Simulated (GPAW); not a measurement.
# Calculated records

## A GW chain in GPAW: SrTe (Fm-3m)

Symmetry: Fm-3m, No. 225, cubic system. The conventional cell has a = 6.712 Å, b = 6.712 Å, c = 6.712 Å, α = 90.00°, β = 90.00°, γ = 90.00°. Nearest to Sr lie 6 Te at 3.36 Å. Te has 6 Sr at 3.36 Å nearest. Farther neighbours and most contacts between anions are not listed.

```xyz
2
Lattice="0.0000 3.3558 3.3558 3.3558 0.0000 3.3558 3.3558 3.3558 0.0000" Properties=species:S:1:pos:R:3 pbc="T T T"
Sr    0.0000    0.0000    0.0000
Te    3.3558    3.3558    3.3558
```

| Quantity | Value |
| --- | --- |
| method | DFT, PBE, plane waves, PAW (and 1 further level or step) |
| program | GPAW 26.7.0 |
| settings of one run | cutoff 450 eV, GPAW PAW setups 1.2.1 data release, 4×4×4 k-mesh, nbands 357 |
| cost | 3 runs, 62 s in all on 4 MPI ranks of Arm Neoverse V1, shared host (the runs of this entry) |
| notes | The cell and positions are those that the Materials Project relaxed with its own functionals (PBE, PBE+U or r2SCAN), kept fixed. Limits: no spin-orbit coupling. Bands and cutoff are finite, so the gap is not at the basis limit. The miss can reach some tenths of an eV and take either sign; the mesh is an error of its own. |
| PBE gap | 1.79 eV, indirect |
| G0W0 gap on the mesh | 2.88 eV |
| GW settings | 4×4×4 mesh, 161 bands, screening to 96 eV, Godby-Needs plasmon pole |
| known limits | not at the basis limit; no spin-orbit coupling |

G0W0 moves the gap on the mesh from 1.79 eV to 2.88 eV (+1.09 eV), with Z of 0.80 and 0.82 at the edges. Only 2 of the mesh's irreducible points were corrected, so a valley elsewhere could overtake.

[Paths, hosts, dates, memory and timing lines, banners, echoed tables and standing remarks are left out of the program output.]

[Logs are printed without paths, hosts, clocks, repeated set-up lines and the standing remarks that a program may print on its own settings, such as how far it seeks lower states.]

[Runs of the session that timed out or met a known fault of the program may be left out.]

[Hosts, paths, dates, database ids (printed as entryN), source tags and the programs' standing remarks are cut or masked in the printed files.]
